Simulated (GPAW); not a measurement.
## Bands by layer and vacuum level of the (001) face of hcp Mg (8-atom slab)

How far below the vacuum do the levels of the (001) face of hcp Mg (8-atom slab) lie, and where along the normal do they sit?

From the literature, measured:
- Work function, clean Mg(0001) work function: 3.84 eV (clean Mg surface, quoted literature value; literature value quoted for comparison; surface orientation of the measured sample not stated explicitly). Quoted in “O adsorption and incipient oxidation of the Mg(0001) surface”, 2003, arxiv:cond-mat/0307038.
- Relaxation, expansion of first interlayer distance relative to bulk spacing: 1.7 % (clean Mg(0001), quoted literature value; literature value quoted for comparison; temperature not stated). Quoted in “O adsorption and incipient oxidation of the Mg(0001) surface”, 2003, arxiv:cond-mat/0307038.

Calculated with GPAW 26.7.0; DFT, PBEsol, PAW datasets of GPAW, plane waves, scalar-relativistic.

**1. The structure**

The cell holds 8 atoms: 8 Mg. Cell: a = 3.209 Å, b = 3.209 Å, c = 32.240 Å, α = 90.0°, β = 90.0°, γ = 60.0°. It derives from Mg. How the cell was made: stoichiometric; both faces alike; layers: 8. Regions: L1, 1 atom (1 Mg); L2, 1 atom (1 Mg); L3, 1 atom (1 Mg); rest, 5 atoms (5 Mg). Vacuum lies along c.

As a file:

```xyz
8
Lattice="3.2090 0.0000 0.0000 1.6045 2.7791 0.0000 0.0000 0.0000 32.2400" Properties=species:S:1:pos:R:3
Mg    0.0000    0.0000   25.2400
Mg    3.2090    1.8527   22.6342
Mg    0.0000    0.0000   20.0285
Mg    3.2090    1.8527   17.4228
Mg    0.0000    0.0000   14.8171
Mg    3.2090    1.8527   12.2114
Mg    0.0000    0.0000    9.6057
Mg    3.2090    1.8527    7.0000
```

**2. Relaxing the atoms**

The cut or typed positions aren't at rest, and spectra shift with geometry, so the relaxation comes first. 2 atoms are held to stand for the bulk.

File run.py:

```python
import json
import numpy as np
from ase import Atoms
from ase.parallel import paropen
from gpaw import GPAW, PW, FermiDirac, Mixer, MixerDif, setup_paths
from ase.constraints import FixAtoms
from ase.optimize import BFGS

setup_paths.insert(0, '.')
atoms = Atoms(['Mg', 'Mg', 'Mg', 'Mg', 'Mg', 'Mg', 'Mg', 'Mg'],
              cell=[[3.209, 0.0, 0.0], [1.6045, 2.779076, 0.0], [0.0, 0.0, 32.239956]],
              scaled_positions=[[0.0, 0.0, 0.782878], [0.666667, 0.666667, 0.702056], [0.0, 0.0, 0.621233], [0.666667, 0.666667, 0.540411], [0.0, 0.0, 0.459589], [0.666667, 0.666667, 0.378767], [0.0, 0.0, 0.297944], [0.666667, 0.666667, 0.217122]],
              pbc=(True, True, True))
params = dict(mode=PW(420),
              xc='PBEsol',
              kpts={'size': (12, 12, 1), 'gamma': True},
              occupations=FermiDirac(0.05),
              nbands=-8,
              maxiter=200,
              txt='gs.txt',
              mixer=Mixer(0.05, 8, 80))
atoms.set_constraint(FixAtoms([3, 4]))
atoms.calc = calc = GPAW(**params)
opt = BFGS(atoms, trajectory='relax.traj', logfile='relax.log')
done = opt.run(fmax=0.03, steps=45)
atoms.get_potential_energy()
ef = calc.get_fermi_level()
nk, ns = len(calc.get_ibz_k_points()), calc.get_number_of_spins()
out = dict(free=atoms.get_potential_energy(force_consistent=True), ef=ef, nel=calc.get_number_of_electrons(), cell=atoms.cell[:], frac=atoms.get_scaled_positions(wrap=False),
           eig=[[calc.get_eigenvalues(k, s) for k in range(nk)] for s in range(ns)], forces=atoms.get_forces(apply_constraint=False), done=bool(done))
out['v'] = calc.get_electrostatic_potential().mean(axis=(0, 1))
with paropen('out.json', 'w') as f:
    json.dump(out, f, default=lambda a: a.tolist())
```

Launch:

```sh
gpaw-setup -f PBEsol Mg > setup.log
OMP_NUM_THREADS=1 mpirun -n 2 gpaw python run.py > run.log
```

Numbers of over 12 decimals in the logs are rounded to 6 here.

What it wrote:

```text
__  _  _
 | _ |_)|_||  |
 |__||  | ||/\| - 26.7.0

units:  Angstrom and eV
cores:  2
OpenMP: True

Versions:

Paths:
        _gpaw.cpython-312-x86_64-linux-gnu.so

Git-hashes:

OMP_NUM_THREADS: 1

Environment variables:
  GPAW_CPUPY:          False
  GPAW_DEBUG:          False
  GPAW_MPI_BACKEND:    cgpaw
  GPAW_MPI_OPTIONS:    None
  GPAW_NO_C_EXTENSION: False
  GPAW_NO_GPU_MPI:     False
  GPAW_TRACE:          False
  GPAW_USE_GPUS:       False

Input parameters:
  mode=PW(ecut=420.0),
  kpts=MonkhorstPack(size=(12, 12, 1), gamma=True),
  maxiter=200,
  mixer=Pulay(name='pulay', nmaxold=8, beta=0.05, weight=80, sigma=0.015, g_ss=None),
  nbands=-8,
  occupations=Occupations(name='fermi-dirac', width=0.05, fixmagmom=False),
  xc=XC(name='PBEsol')

Diagonalizing LCAO Hamiltonian
Converting LCAO to pw mode

       Mg

                 Mg

       Mg

                 Mg

       Mg

                 Mg

       Mg

                 Mg

Atoms  # Å, Bohr magnetons
|   | symbol |        x |        y |         z |    initial magnetic moments |
|---|--------|----------|----------|-----------|-----------------------------|
| 0 |     Mg | 0.000000 | 0.000000 | 25.239952 | ( 0.0000,  0.0000,  0.0000) |
| 1 |     Mg | 3.209002 | 1.852718 | 22.634255 | ( 0.0000,  0.0000,  0.0000) |
| 2 |     Mg | 0.000000 | 0.000000 | 20.028525 | ( 0.0000,  0.0000,  0.0000) |
| 3 |     Mg | 3.209002 | 1.852718 | 17.422827 | ( 0.0000,  0.0000,  0.0000) |
| 4 |     Mg | 0.000000 | 0.000000 | 14.817129 | ( 0.0000,  0.0000,  0.0000) |
| 5 |     Mg | 3.209002 | 1.852718 | 12.211431 | ( 0.0000,  0.0000,  0.0000) |
| 6 |     Mg | 0.000000 | 0.000000 |  9.605701 | ( 0.0000,  0.0000,  0.0000) |
| 7 |     Mg | 3.209002 | 1.852718 |  7.000004 | ( 0.0000,  0.0000,  0.0000) |

Unit cell  # Å
| periodic |        x |        y |         z |   lengths |    angles |
|----------|----------|----------|-----------|-----------|-----------|
|      yes | 3.209000 | 0.000000 |  0.000000 |  3.209000 | 90.000000 |
|      yes | 1.604500 | 2.779076 |  0.000000 |  3.209000 | 90.000000 |
|      yes | 0.000000 | 0.000000 | 32.239956 | 32.239956 | 60.000004 |

Number of symmetries: 1
Symmetry operations  # r_c * U_cc + t_c -> r_c
|   | kind |            matrix            |
|---|------|------------------------------|
| 0 |  E   |  1, 0, 0,  0, 1, 0,  0, 0, 1 |

BZ-sampling:
  Number of BZ points: 144
  Number of IBZ points: 74

  Monkhorst-Pack size: [12, 12, 1]
  Monkhorst-Pack shift: [0.041667, 0.041667, 0.0]

K-points  # in reciprocal-cell coordinates
|     |                                coordinates |     weight |
|-----|--------------------------------------------|------------|
|   0 | ( -0.00000000,  -0.00000000,   0.00000000) | 0.00694444 |
|   1 | ( -0.00000000,   0.08333333,   0.00000000) | 0.01388889 |
|   2 | ( -0.00000000,   0.16666667,   0.00000000) | 0.01388889 |
|   3 | ( -0.00000000,   0.25000000,   0.00000000) | 0.01388889 |
|   4 | ( -0.00000000,   0.33333333,   0.00000000) | 0.01388889 |
|   5 | ( -0.00000000,   0.41666667,   0.00000000) | 0.01388889 |
|   6 | ( -0.00000000,   0.50000000,   0.00000000) | 0.00694444 |
|   7 | (  0.08333333,  -0.41666667,   0.00000000) | 0.01388889 |
|   8 | (  0.08333333,  -0.33333333,   0.00000000) | 0.01388889 |
|   9 | (  0.08333333,  -0.25000000,   0.00000000) | 0.01388889 |
| ... |                                            |            |
|  73 | (  0.50000000,   0.50000000,   0.00000000) | 0.00694444 |

Plane wave coefficients: 5687
Cutoff: 420.0 eV

Spin-components: 1 (collinear spins)
Bands:           48
Projectors:      40
Spin-degeneracy: 2
Datatype:        complex128

  Storage: CPU
  Wave functions: 323_203_584 bytes (161_601_792 per core)
  Projectors: 148_134_976 bytes (74_067_488 per core)

Parallelization:
  kpt:    2
  domain: 1
  band:   1

Density:
  Valence electrons: 80.0
  Components: 1
  Grid points: [ 16  16 160]
  Charge: 0.0  # |e|

Potential:
  Grid points: [ 16  16 160]

species:
  Mg:
    name:    Magnesium
    Z:       12.0
    valence: 10
    core:    2
    charge:  0.0  # [|e|]
    compensation charges:
      type: gauss
      rc: 0.33  # [Å]
      lmax: 2
    cutoffs:
      filter: 1.86  # [Å]
      core: 0.54  # [Å]
    projectors
    | kind |    occ | energy [eV] | rcut [Å] |
    |------|--------|-------------|----------|
    |   2s |  2.000 |     -79.588 |    1.090 |
    |   3s |  2.000 |      -4.679 |    1.090 |
    |   2p |  6.000 |     -46.550 |    1.085 |
    |   3p |  0.000 |      -1.306 |    1.085 |
    |    d |        |       0.000 |    1.037 |

    Using partial waves for Mg as LCAO basis

Reference energy: -43501.482652  # eV

eigensolver:
  PPCG
  Converge bands: occupied
  niter=2

density mixing:
  Pulay-Mixer
  Linear mixing parameters: 0.05
  Old densities: 8
  Fourier metric: weight=80, sigma=0.015

occupation numbers:
  Fermi-Dirac:
    width: 0.0500  # eV

poisson solver:
  ecut: 3360.0  # eV

xc functional:
  name: PBEsol with 2 nearest neighbor stencil

Initialization done in: 9.023 s

convergence criteria:
- Maximum [total energy] change in last 3 cyles: 0.0005 eV / valence electron
- Maximum integral of absolute [dens]ity change: 0.0001 electrons / valence electron
- Maximum integral of absolute [eigenst]ate change: 4e-08 eV^2 / valence electron
maximum number of iterations: 200

SCF iterations
|iter     |     time |      energy | eigst |  dens |
|---------|----------|-------------|-------|-------|
|iter:   1|          |  -13.796635 | +0.15 |       |
|iter:   2|          |  -13.794437 | -1.41 | -1.52 |
|iter:   3|          |  -13.759701c| -2.33 | -1.56 |
|iter:   4|          |  -13.723359 | -2.62 | -1.58 |
|iter:   5|          |  -13.692706 | -2.37 | -1.65 |
|iter:   6|          |  -13.696399c| -3.27 | -1.87 |
|iter:   7|          |  -13.694558c| -2.82 | -1.93 |
|iter:   8|          |  -13.686378c| -3.08 | -2.30 |
|iter:   9|          |  -13.684498c| -3.77 | -2.53 |
|iter:  10|          |  -13.683982c| -3.98 | -2.79 |
|iter:  11|          |  -13.683522c| -4.39 | -3.11 |
|iter:  12|          |  -13.683451c| -5.18 | -3.61 |
|iter:  13|          |  -13.683448c| -6.27 | -3.87 |
|iter:  14|          |  -13.683446c| -6.13 | -3.94 |
|iter:  15|          |  -13.683445c| -6.93 | -4.32c|
|iter:  16|          |  -13.683444c| -7.45c| -4.36c|

Converged in 16 steps
SCF loop duration: 249.038 s (15.565 s/step)
Energy contributions relative to reference atoms: (reference = -43501.482652)

Energy contributions:
  Kinetic:         -14.112147
  Coulomb:          22.815644
  Zero:             -0.314427
  External:          0.000000
[...]
|iter:  15|          |  -13.692164c| -7.38 | -4.37c|
|iter:  16|          |  -13.692162c| -7.56c| -4.55c|

Converged in 16 steps
SCF loop duration: 203.138 s (12.696 s/step)
Energy contributions relative to reference atoms: (reference = -43501.482652)

Energy contributions:
  Kinetic:         -13.496465
  Coulomb:          22.388908
  Zero:             -0.316973
  External:          0.000000
  Xc:              -22.250929
  Entropy:          -0.033406
  Spinorbit:         0.000000
  ----------------------------
  Free energy:     -13.708865
  Extrapolated:    -13.692162

dipole moment: (-21.269460, -12.279930, -0.002087)  # |e|*Ang

Fermi level: 0.962
Eigenvalues  # (at kpt = [-0.000, -0.000, 0.000])
| band index |      eig [eV] | occ [0-2] |
|------------|---------------|-----------|
[...]
|        ... |               |           |
[...]
No gap
No difference between direct/indirect transitions

Forces  # eV/Ang
|        x |        y |        z |
|----------|----------|----------|
[...]
Force computation time: 1.210  # s

[...]
Atoms  # Å, Bohr magnetons
|   | symbol |        x |        y |         z |    initial magnetic moments |
|---|--------|----------|----------|-----------|-----------------------------|
[...]
Unit cell  # Å
| periodic |        x |        y |         z |   lengths |    angles |
|----------|----------|----------|-----------|-----------|-----------|
|      yes | 3.209000 | 0.000000 |  0.000000 |  3.209000 | 90.000000 |
|      yes | 1.604500 | 2.779076 |  0.000000 |  3.209000 | 90.000000 |
|      yes | 0.000000 | 0.000000 | 32.239956 | 32.239956 | 60.000004 |

Initialization done in: 1.835 s

convergence criteria:
- Maximum [total energy] change in last 3 cyles: 0.0005 eV / valence electron
- Maximum integral of absolute [dens]ity change: 0.0001 electrons / valence electron
- Maximum integral of absolute [eigenst]ate change: 4e-08 eV^2 / valence electron
maximum number of iterations: 200

SCF iterations
|iter     |     time |      energy | eigst |  dens |
|---------|----------|-------------|-------|-------|
|iter:   1|          |  -13.693617c| -4.48 |       |
[...]
|iter:   7|          |  -13.692538c| -6.87 | -4.23c|
|iter:   8|          |  -13.692530c| -6.73 | -4.35c|
|iter:   9|          |  -13.692527c| -6.95 | -4.55c|
|iter:  10|          |  -13.692529c| -7.71c| -4.82c|

Converged in 10 steps
SCF loop duration: 121.001 s (12.100 s/step)
Energy contributions relative to reference atoms: (reference = -43501.482652)

Energy contributions:
  Kinetic:         -13.491735
  Coulomb:          22.385990
  Zero:             -0.317000
  External:          0.000000
  Xc:              -22.253058
  Entropy:          -0.033451
  Spinorbit:         0.000000
  ----------------------------
  Free energy:     -13.709255
  Extrapolated:    -13.692529

dipole moment: (-21.269407, -12.279899, -0.000759)  # |e|*Ang

Fermi level: 0.962
Eigenvalues  # (at kpt = [-0.000, -0.000, 0.000])
| band index |      eig [eV] | occ [0-2] |
|------------|---------------|-----------|
[...]
|        ... |               |           |
[...]
No gap
No difference between direct/indirect transitions

Forces  # eV/Ang
|        x |        y |        z |
|----------|----------|----------|
[...]
Force computation time: 1.164  # s

       Mg

                 Mg

       Mg

                 Mg

       Mg

                 Mg

       Mg

                 Mg

Atoms  # Å, Bohr magnetons
|   | symbol |         x |         y |         z |    initial magnetic moments |
|---|--------|-----------|-----------|-----------|-----------------------------|
| 0 |     Mg | -0.000001 | -0.000000 | 25.131126 | ( 0.0000,  0.0000,  0.0000) |
| 1 |     Mg |  3.208987 |  1.852709 | 22.539463 | ( 0.0000,  0.0000,  0.0000) |
| 2 |     Mg | -0.000000 | -0.000000 | 19.990294 | ( 0.0000,  0.0000,  0.0000) |
| 3 |     Mg |  3.209002 |  1.852718 | 17.422827 | ( 0.0000,  0.0000,  0.0000) |
| 4 |     Mg |  0.000000 |  0.000000 | 14.817129 | ( 0.0000,  0.0000,  0.0000) |
| 5 |     Mg |  3.208987 |  1.852710 | 12.250191 | ( 0.0000,  0.0000,  0.0000) |
| 6 |     Mg | -0.000002 | -0.000001 |  9.700460 | ( 0.0000,  0.0000,  0.0000) |
| 7 |     Mg |  3.208985 |  1.852709 |  7.108527 | ( 0.0000,  0.0000,  0.0000) |

Unit cell  # Å
| periodic |        x |        y |         z |   lengths |    angles |
|----------|----------|----------|-----------|-----------|-----------|
|      yes | 3.209000 | 0.000000 |  0.000000 |  3.209000 | 90.000000 |
|      yes | 1.604500 | 2.779076 |  0.000000 |  3.209000 | 90.000000 |
|      yes | 0.000000 | 0.000000 | 32.239956 | 32.239956 | 60.000004 |

Initialization done in: 1.865 s

convergence criteria:
- Maximum [total energy] change in last 3 cyles: 0.0005 eV / valence electron
- Maximum integral of absolute [dens]ity change: 0.0001 electrons / valence electron
- Maximum integral of absolute [eigenst]ate change: 4e-08 eV^2 / valence electron
maximum number of iterations: 200

SCF iterations
|iter     |     time |      energy | eigst |  dens |
|---------|----------|-------------|-------|-------|
|iter:   1|          |  -19.112433 | -0.45 |       |
|iter:   2|          |  -20.983536 | +0.20 | -1.13 |
|iter:   3|          |  -13.837392 | -1.16 | -1.09 |
|iter:   4|          |  -13.738578 | -2.20 | -1.92 |
|iter:   5|          |  -13.733260 | -3.59 | -2.32 |
[...]
|iter:   8|          |  -13.702496c| -3.35 | -2.63 |
|iter:   9|          |  -13.700947c| -3.97 | -2.91 |
|iter:  10|          |  -13.700647c| -4.27 | -2.97 |
|iter:  11|          |  -13.700120c| -4.21 | -3.12 |
|iter:  12|          |  -13.700118c| -5.49 | -3.58 |
|iter:  13|          |  -13.700115c| -6.43 | -3.63 |
|iter:  14|          |  -13.700117c| -6.08 | -3.71 |
|iter:  15|          |  -13.700116c| -6.24 | -3.88 |
|iter:  16|          |  -13.700112c| -7.09 | -4.19c|
|iter:  17|          |  -13.700113c| -7.40c| -4.29c|

Converged in 17 steps
SCF loop duration: 208.133 s (12.243 s/step)
Energy contributions relative to reference atoms: (reference = -43501.482652)

Energy contributions:
  Kinetic:         -12.795131
  Coulomb:          21.885746
  Zero:             -0.317279
  External:          0.000000
  Xc:              -22.456605
  Entropy:          -0.033689
  Spinorbit:         0.000000
  ----------------------------
  Free energy:     -13.716958
  Extrapolated:    -13.700113

dipole moment: (20.307825, 11.724732, -0.003563)  # |e|*Ang

Fermi level: 0.944
Eigenvalues  # (at kpt = [-0.000, -0.000, 0.000])
| band index |      eig [eV] | occ [0-2] |
|------------|---------------|-----------|
[...]
|        ... |               |           |
[...]
|         40 |        -0.293 |     2.000 |
|         41 |         1.109 |     0.072 |
|         42 |         2.346 |     0.000 |
|         43 |         3.464 |     0.000 |
|         44 |         4.173 |     0.000 |
|         45 |         5.103 |     0.000 |
|         46 |         5.179 |     0.000 |
|         47 |         6.861 |     0.000 |

No gap
No difference between direct/indirect transitions

Forces  # eV/Ang
|        x |        y |        z |
|----------|----------|----------|
| -0.00000 | -0.00000 | -0.01658 |  # Mg   0
|  0.00000 |  0.00000 | -0.00739 |  # Mg   1
| -0.00000 | -0.00000 | -0.01674 |  # Mg   2
| -0.00001 | -0.00001 | -0.05606 |  # Mg   3
| -0.00000 | -0.00000 |  0.05684 |  # Mg   4
|  0.00000 |  0.00000 |  0.01513 |  # Mg   5
| -0.00001 | -0.00001 |  0.00787 |  # Mg   6
| -0.00000 | -0.00000 |  0.01702 |  # Mg   7

Force computation time: 1.308  # s

timing:  # [seconds]
  Total:  1155.628  # ━━━━━━━━━━━━━━━━━━━━━━━━━━━━━━━━━━━━━━━━━━━━━━━━━━━━━━━
  Init:      8.554  # ╸
  SCF:    1128.416  # ━━━━━━━━━━━━━━━━━━━━━━━━━━━━━━━━━━━━━━━━━━━━━━━━━━━━━╸
  Forces:    7.971  # ╸
  Move:      9.789  # ╸

Max RSS: 443.344  # MiB
```

The job ended after 19 min (2 MPI ranks of Intel Xeon at 2.80GHz (Skylake/Cascade Lake), shared host; 38 min of CPU time).

Step by step:

```
step  energy less that of the first step (eV)  largest force (eV/Å)
   1                                   0.0000                0.0697
   2                                  -0.0002                0.0654
   3                                  -0.0045                0.0536
   4                                  -0.0087                0.0923
   5                                  -0.0091                0.0876
   6                                  -0.0167                0.0170
```

The atoms that moved most (Å):

```csv
atom,dx,dy,dz,length
Mg1,0.000,0.000,-0.109,0.109
Mg8,0.000,0.000,0.109,0.109
Mg2,0.000,0.000,-0.095,0.095
Mg7,0.000,0.000,0.095,0.095
Mg6,0.000,0.000,0.039,0.039
Mg3,0.000,0.000,-0.038,0.038
```

Final coordinates:

```xyz
8
Lattice="3.2090 0.0000 0.0000 1.6045 2.7791 0.0000 0.0000 0.0000 32.2400" Properties=species:S:1:pos:R:3
Mg    0.0000    0.0000   25.1311
Mg    3.2090    1.8527   22.5395
Mg    0.0000    0.0000   19.9903
Mg    3.2090    1.8527   17.4228
Mg    0.0000    0.0000   14.8171
Mg    3.2090    1.8527   12.2502
Mg    0.0000    0.0000    9.7005
Mg    3.2090    1.8527    7.1085
```

Numbers from this step:

- free energy: -13.72 eV
- Fermi energy: 0.9441 eV
- work function, upper face: 3.725 eV
- work function, lower face: 3.725 eV

The relaxation ends 2.1 meV an atom lower, with a reported largest force of 0.017 eV/Å.

(Continued in part 2 of 3.)

[Logs are printed without paths, hosts, clocks, repeated set-up lines and the standing remarks that a program may print on its own settings, such as how far it seeks lower states.]

[Hosts, paths, dates, database ids (printed as entryN), source tags and the programs' standing remarks are cut or masked in the printed files.]

[Maps of the electrostatic potential energy from the unnamed code leave out the sawtooth potential of an applied field or a dipole correction, so their vacuum need not be flat; work functions include it.]
